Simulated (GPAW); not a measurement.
Consider Si on a C site in HfC.

```cif
data_structure
_symmetry_space_group_name_H-M 'P 1'
_symmetry_Int_Tables_number 1
_cell_length_a 6.5761
_cell_length_b 6.5761
_cell_length_c 6.5761
_cell_angle_alpha 60.000
_cell_angle_beta 60.000
_cell_angle_gamma 60.000
_cell_volume 201.09
loop_
_atom_site_label
_atom_site_type_symbol
_atom_site_fract_x
_atom_site_fract_y
_atom_site_fract_z
_atom_site_occupancy
Hf1 Hf 0.25000 0.25000 0.25000 1
Hf2 Hf 0.26036 0.26036 0.73964 1
Hf3 Hf 0.26036 0.73964 0.26036 1
Hf4 Hf 0.73964 0.26036 0.26036 1
Hf5 Hf 0.26036 0.73964 0.73964 1
Hf6 Hf 0.73964 0.26036 0.73964 1
Hf7 Hf 0.73964 0.73964 0.26036 1
Hf8 Hf 0.75000 0.75000 0.75000 1
Si9 Si 0.00000 0.00000 0.00000 1
C10 C 0.00000 0.00000 0.50000 1
C11 C 0.00000 0.50000 0.00000 1
C12 C 0.50000 0.00000 0.00000 1
C13 C 0.00000 0.50000 0.50000 1
C14 C 0.50000 0.00000 0.50000 1
C15 C 0.50000 0.50000 0.00000 1
C16 C 0.50000 0.50000 0.50000 1
```

Absorber: atom 9, with 6 Hf at 2.42 Å (octahedral; the defect atom itself). Method: GPAW, PBE, excited-electron core hole (neutral cell), 16-atom cell with 6.6 Å between holes, 5×5×5 k points, dipole transitions, Gaussian full width 0.9 eV up to 4 eV, rising linearly to 3.5 eV at 25 eV, without spin-orbit coupling.

The database entry behind the starting cell differs from later determinations by our own check (about 0.2 % long), so it need not match the best structure at ambient conditions.

**Question.** Where do the maxima of the Si K edge fall?

Main maxima up to 24 eV above the zero (height): 0.7 eV (0.71), 2.0 eV (0.55), 3.7 eV (0.73), 5.4 eV (0.82), 8.2 eV (0.64) and 14.2 eV (2.61). A K edge sees empty p states on the absorber. The total-energy difference is 1848.82 eV. One term is added: -14.97 eV, since the hole is spin-paired here and a spin-polarised one costs that much less in the free atom (computed apart). The photon energy is then 1833.85 eV. The tabulated edge of the element is 1839 eV. The functional leaves an error of a few eV in such absolute values.

The Si K spectrum (energy from the lowest empty level; intensity scaled to a mean of 1 over the first 20 eV):

| E (eV) | intensity |
| --- | --- |
| -2.0 | 0.00 |
| -1.5 | 0.00 |
| -1.0 | 0.01 |
| -0.5 | 0.11 |
| 0.0 | 0.50 |
| 0.5 | 0.70 |
| 1.0 | 0.65 |
| 1.5 | 0.48 |
| 2.0 | 0.55 |
| 2.5 | 0.40 |
| 3.0 | 0.48 |
| 3.5 | 0.71 |
| 4.0 | 0.68 |
| 4.5 | 0.65 |
| 5.0 | 0.78 |
| 5.5 | 0.81 |
| 6.0 | 0.65 |
| 6.5 | 0.37 |
| 7.0 | 0.33 |
| 7.5 | 0.49 |
| 8.0 | 0.63 |
| 8.5 | 0.62 |
| 9.0 | 0.56 |
| 9.5 | 0.64 |
| 10.0 | 0.86 |
| 10.5 | 1.11 |
| 11.0 | 1.28 |
| 11.5 | 1.35 |
| 12.0 | 1.43 |
| 12.5 | 1.63 |
| 13.0 | 1.97 |
| 13.5 | 2.36 |
| 14.0 | 2.59 |
| 14.5 | 2.54 |
| 15.0 | 2.25 |
| 15.5 | 1.89 |
| 16.0 | 1.58 |
| 16.5 | 1.35 |
| 17.0 | 1.13 |
| 17.5 | 0.90 |
| 18.0 | 0.68 |
| 18.5 | 0.51 |
| 19.0 | 0.42 |
| 19.5 | 0.40 |
| 20.0 | 0.44 |
| 20.5 | 0.49 |
| 21.0 | 0.52 |
| 21.5 | 0.53 |
| 22.0 | 0.50 |
| 22.5 | 0.46 |
| 23.0 | 0.41 |
| 23.5 | 0.36 |
| 24.0 | 0.33 |
| 24.5 | 0.31 |
| 25.0 | 0.29 |
| 25.5 | 0.29 |
| 26.0 | 0.29 |
| 26.5 | 0.31 |
| 27.0 | 0.34 |
| 27.5 | 0.39 |

In so small a cell the defects form an ordered array, and no site is far from one. The mesh is coarse (0.23 Å⁻¹ between points), so small maxima may be mesh ripples.

Wall times of the underlying runs (GPAW, PBE, Hf8SiC7, 16 atoms, cutoff 400 eV), all on 4 MPI ranks of Arm Neoverse V1, shared host:

| run | k-mesh | spectrum's k-mesh | empty bands | core hole | wall time |
| --- | --- | --- | --- | --- | --- |
| SCF | 5×5×5 | – | – | – | 34 s |
| core-level spectrum | 4×4×4 | 5×5×5 | 136 | XCH | 79 s |

[Banner, clock and machine lines of the logs are left out without a mark of their own.]

[Logs are printed without paths, hosts, clocks, repeated set-up lines and the standing remarks that a program may print on its own settings, such as how far it seeks lower states.]

[Hosts, paths, dates, database ids (printed as entryN), source tags and the programs' standing remarks are cut or masked in the printed files.]

[Lists of maxima count a maximum above −3 eV only where it reaches 4 % of the highest in the window and stands out from its surroundings by 2 % of it (1.5 % where it reaches 55 %); shoulders and weaker maxima are passed over, and of the rest the first, up to two pre-edge ones and the few strongest are named.]
